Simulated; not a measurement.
# G0W0 on several functionals: CuCl (Nantokite), part 2 of 2

How much of the starting functional survives in the G0W0 gap of CuCl (Nantokite)?

G0W0 on several functionals, plane waves, PAW. Known limits of the many-body steps: not at the basis limit; d shell near the gap, gap tends to lie low; coarse k mesh.

So far. Step 2 (G0W0 on PBE): The gap on the mesh goes from 0.54 eV to 1.66 eV, a correction of +1.12 eV. The program marks an edge row as in doubt. Between the two edge states, bare exchange in place of the xc potential would open the gap by 12.10 eV, and correlation takes back 10.98 eV.

The database entry behind the starting cell differs from later determinations by our own check (0.1 to 0.3 % short, probably kX units), so it need not match the best structure at ambient conditions.

In doubt: masses and optical values from hybrid runs of this build are listed as unsure (steps 3, 4), which bears on the screening that GW takes from such a start; one-shot GW on d or f shells is unsure, so the values of those runs are not to be relied on.

## (3) G0W0 on HSE06

The same correction from a different start measures what one shot leaves open.

This step: G0W0 on HSE06, plane waves, PAW; PAW set soft_1.

Contents of input.yaml:

```yaml
crystal:
  lattice:
    - [0.0, 2.70285, 2.70285]
    - [2.70285, 0.0, 2.70285]
    - [2.70285, 2.70285, 0.0]
  atoms:
    - { symbol: Cu, position: [0.0, 0.0, 0.0] }
    - { symbol: Cl, position: [0.25, 0.25, 0.25] }
kpoints:
  mp_grid: { grid: [6, 6, 6] }
hamiltonian:
  xc: hse06
  pseudopotentials: { kind: paw, paw: { folder: soft_1 } }
scf:
  occupations: { method: fixed }
gw:
  n_empty_bands: 117
  ecut_chi: 120
  qp_bands: [v2, c2]
  qp_kpoints: band_edges
  screening: { model: contour_deformation }
```

Run with:

```bash
> dft run input.yaml --threads 3 --pin off --max-ram 92160MiB --backend cuda --events-out ev --progress --plain --runs-dir out --devices 1 --max-vram 13GiB
```

Numbers of over 12 decimals in the logs are rounded to 6 here.

Log:

```text
GPUs: using 1 of 1 available (devices: 1).
[...]
davidson cushion auto → on  (no smearing: the cushion is to keep the highest requested band from converging to the state above it; pin scf.eigensolver.cushion to override)
[...]
GPU FFT provider: cuFFT
GPU libraries: cuBLAS 13.8.2, cuFFT 12.4.0, cuSOLVER 12.3.4
Crystal: 2 atoms, lattice volume = 39.491 Å³
Basis set: ecut = 420 eV, 749 PW (Γ)
Bands: 17, of which v1, the nominal top of the filled ones, is band 13 counted from 1 (12 counted from 0)
Symmetry: 24 space group operations
[...]
k-points: 16 of 216 (time reversal used)
[...]
GPU buffer pool allocated for 19683 grid points (all kernels)
[...]
SCF iter   1: F=—  HF=-7706.255519 eV  |F-HF|=—  |Δ(HF+E_count)|=         —  Δρ=1.02e-1  dr2=3.36e0  ethr=1.00e-1  ⟨swp⟩=5.9  Hψ=877  notcnv=0
[...]
SCF iter   8: F=-7705.438584 eV  HF=-7705.438600 eV  |F-HF|=1.63e-5  |Δ(HF+E_count)|=   1.68e-5  Δρ=2.81e-4  dr2=2.18e-5  ethr=3.92e-7  ⟨swp⟩=3.0  Hψ=651  notcnv=0
SCF 1 stopped early in 8 iterations: F = -7705.438584 eV  dr2 = 2.18e-5
[...]
GPU FFT provider: cuFFT
GPU libraries: cuBLAS 13.8.2, cuFFT 12.4.0, cuSOLVER 12.3.4
[...]
GPU buffer pool allocated for 19683 grid points (all kernels)
[...]
Free energy (F): -7705.535525 eV
Frozen-core exchange: fock
[...]
Internal energy: -7705.535525 eV  (E = F + TS)
E sigma→0 (E₀):  -7705.535525 eV
Fermi energy:    6.007589 eV
[...]
--- Band table (eV; the first three rows and the last of 16) ---
  k-point 0: bands = [... 9 lower, 4.1631, 6.0076, 6.0076, 6.0076, 8.3699, 14.6432]
  k-point 1: bands = [... 9 lower, 4.1514, 5.3991, 5.8545, 5.8545, 9.3645, 14.1207]
  k-point 2: bands = [... 9 lower, 4.1796, 4.6108, 5.5299, 5.5299, 10.5817, 14.1232]
  k-point 15: bands = [... 9 lower, 4.1156, 4.3578, 4.5490, 4.9300, 12.1307, 13.1114]
  guard bands above this table: 2 of the run's 17 bands. The solve was not asked for them (output.publish_guard_bands: true or output.eigenvalues: true publishes all)
[...]
0    12      6.0076   -40.5715     5.7922   -34.9027  0.7632     6.1308     6.1311  root
     0    13      6.0076   -40.5715     5.7922   -34.9027  0.7632     6.1308     6.1311  root
     0    14      8.3699    -6.8449    -3.7311   -10.8416  0.8424     8.6361     8.6355  root
     0    15     14.6432    -6.2413    -4.1828   -10.9334  0.8241    15.1557    15.1525  root
     1    12      5.8545   -40.7613     5.9067   -34.9784  0.7610     5.9781     5.9784  root
     1    13      5.8545   -40.7613     5.9067   -34.9784  0.7610     5.9781     5.9784  root
     1    14      9.3645    -7.5270    -3.7498   -11.5920  0.8367     9.6806     9.6797  root
     1    15     14.1207    -6.4133    -4.1293   -11.0103  0.8257    14.5910    14.5884  root
[...]
14    12      4.6800   -44.6192     7.2507   -37.6042  0.7346     4.9149     4.9158  root
    14    13      5.0671   -43.1772     6.7746   -36.5835  0.7450     5.2475     5.2480  root
    14    14     12.8350    -8.3206    -4.3339   -13.2312  0.8176    13.4160    13.4116  root
    14    15     12.9938    -8.8073    -3.4304   -12.6317  0.8252    13.3896    13.3878  root
```

The job ended after 40 s (1 × NVIDIA H100 80GB HBM3 (shared by 6 runs) with 3 threads of AMD EPYC 7R13 (Zen 3), shared host; peak memory 1.3 GiB).

Numbers from this step:

```yaml
bands_summed: 130
rpa_eps_infinity_on_this_mesh_eigenvalues: 3.339, 3.339, 3.339
plane_waves_in_the_screening_matrix: 113
q_points_in_the_mesh: 216
g0w0_gap_on_the_mesh: 2.504 eV
k_of_the_valence_top: 0, 0, 0
k_of_the_conduction_bottom: 0, 0, 0
starting_gap_on_the_mesh: 2.362 eV
z_at_the_valence_top: 0.7632
z_at_the_conduction_bottom: 0.8424
least_direct_g0w0_gap_on_the_computed_points: 2.504 eV
```

Against the run with 6×6×6 mesh, 117 empty bands, screening to 120 eV, PAW set soft_1 files on PBE, the gap moves by +0.85 eV, while the start moved by +1.82 eV.

## (4) G0W0 on PBE0

This step: G0W0 on PBE0, plane waves, PAW; PAW set soft_1.

Changes to input.yaml since step 3:

```diff
@@ -11,3 +11,3 @@
 hamiltonian:
-  xc: hse06
+  xc: pbe0
   pseudopotentials: { kind: paw, paw: { folder: soft_1 } }
```

Log:

```text
GPUs: using 1 of 1 available (devices: 1).
[...]
GPU FFT provider: cuFFT
GPU libraries: cuBLAS 13.8.2, cuFFT 12.4.0, cuSOLVER 12.3.4
Crystal: 2 atoms, lattice volume = 39.491 Å³
Basis set: ecut = 420 eV, 749 PW (Γ)
Bands: 17, of which v1, the nominal top of the filled ones, is band 13 counted from 1 (12 counted from 0)
Symmetry: 24 space group operations
[...]
k-points: 16 of 216 (time reversal used)
[...]
1    14      9.6912    -7.4877    -3.6575   -11.2305  0.8476     9.7766     9.7766  root
     1    15     14.4782    -6.4066    -4.0017   -10.6438  0.8381    14.7142    14.7137  root
[...]
14    12      4.2573   -44.5982     7.0511   -37.9764  0.7508     4.6842     4.6866  root
    14    13      4.6513   -43.1211     6.5804   -36.9211  0.7605     5.0299     5.0317  root
    14    14     13.2000    -8.2964    -4.1987   -12.8336  0.8309    13.5395    13.5385  root
    14    15     13.3385    -8.8096    -3.3136   -12.2826  0.8381    13.4981    13.4979  root
[key lines of the parts left out:]
Free energy (F): -7705.849235 eV
Fermi energy:    5.606791 eV
```

Run time: 29 s. Hardware: 1 × NVIDIA H100 80GB HBM3 (shared by 6 runs) with 3 threads; peak memory 1.3 GiB.

This step gave:

- bands summed: 130
- RPA ε∞ on this mesh (eigenvalues): 3.140, 3.140, 3.140
- plane waves in the screening matrix: 113
- G0W0 gap on the mesh: 2.786 eV
- k of the valence top: 0, 0, 0
- k of the conduction bottom: 0, 0, 0
- starting gap on the mesh: 3.075 eV
- least direct G0W0 gap on the computed points: 2.786 eV

Against the run with 6×6×6 mesh, 117 empty bands, screening to 120 eV, PAW set soft_1 files on HSE06, the gap moves by +0.28 eV, while the start moved by +0.71 eV.

## (5) Side by side

All on the 6×6×6 mesh with 117 empty bands and screening to 120 eV. Times are wall times on 1 × NVIDIA H100 80GB HBM3 (shared by 6 runs) with 3 threads of AMD EPYC 7R13 (Zen 3), shared host, good to a factor of about two.

| start | starting gap (eV) | shift (eV) | G0W0 gap (eV) | RPA ε∞ (harmonic mean) | Z (valence, conduction) | time |
| --- | --- | --- | --- | --- | --- | --- |
| PBE | 0.54 | +1.12 | 1.66 | 7.18 | 0.65, 0.73 | 20 s |
| HSE06 | 2.36 | +0.14 | 2.50 | 3.34 | 0.76, 0.84 | 40 s |
| PBE0 | 3.08 | −0.29 | 2.79 | 3.14 | 0.78, 0.85 | 29 s |

How the two edges are built up, in eV (the quasiparticle level is the starting level plus Σx plus Σc less Vxc):

| run | edge | start | Σx | Σc | Vxc | Z | QP |
| --- | --- | --- | --- | --- | --- | --- | --- |
| PBE | valence top | 7.29 | -42.01 | 6.95 | -34.21 | 0.65 | 6.46 |
| PBE | conduction bottom | 7.84 | -7.45 | -4.03 | -11.76 | 0.73 | 8.11 |
| HSE06 | valence top | 6.01 | -40.57 | 5.79 | -34.90 | 0.76 | 6.13 |
| HSE06 | conduction bottom | 8.37 | -6.84 | -3.73 | -10.84 | 0.84 | 8.64 |
| PBE0 | valence top | 5.61 | -40.48 | 5.62 | -35.20 | 0.78 | 5.94 |
| PBE0 | conduction bottom | 8.68 | -6.84 | -3.64 | -10.52 | 0.85 | 8.73 |

For a hybrid start, Vxc holds its share of exact exchange.

## (6) What came out

* G0W0@PBE: 1.66 eV (start 0.54 eV)
* G0W0@HSE06: 2.50 eV (start 2.36 eV)
* G0W0@PBE0: 2.79 eV (start 3.08 eV)
* known limits: not at the basis limit; d shell near the gap, gap tends to lie low; coarse k mesh

What this shows: The starting gaps span 2.53 eV and the G0W0 gaps 1.13 eV. Between PBE and PBE0, 1.13 eV of the 2.53 eV survives, 45 %. PBE0 screens less than PBE (ε∞ 3.14 against 7.18). Of the 1.13 eV by which its G0W0 gap is higher, the correlation part gives +1.73 eV, and exchange with the one-particle terms, which follow the orbitals, −0.60 eV. On PBE0 the correction is negative: that start lies above its own G0W0 value. The smallest correction, +0.14 eV, is on HSE06, the start nearest to reproducing itself. Bands and cutoff are finite, so the gap is not at the basis limit. The miss can reach some tenths of an eV and take either sign; the mesh is an error of its own. The 6×6×6 mesh is coarse for this cell (its supercell is 23 Å along the shortest edge). The RPA ε∞ on it, from the PBE start, is 7.18; such meshes misread the long-range screening, most where the gap is narrow. A d shell, filled or nearly so, lies near the gap. One-shot GW converges very slowly in bands there, not always from below, and on a semilocal start the gap tends to come out low; starts rich in exact exchange can overshoot instead. The program marks a band-edge row as in doubt, so the gap is less sure than its digits.

[Paths, hosts, dates, memory and timing lines, banners, echoed tables and standing remarks are left out of the program output.]

[Logs are printed without paths, hosts, clocks, repeated set-up lines and the standing remarks that a program may print on its own settings, such as how far it seeks lower states.]

[Runs of the session that timed out or met a known fault of the program may be left out.]

[Cells called generated may have been cut or substituted from an entry of the Crystallography Open Database or the Materials Project.]

[Hosts, paths, dates, database ids (printed as entryN), source tags and the programs' standing remarks are cut or masked in the printed files.]
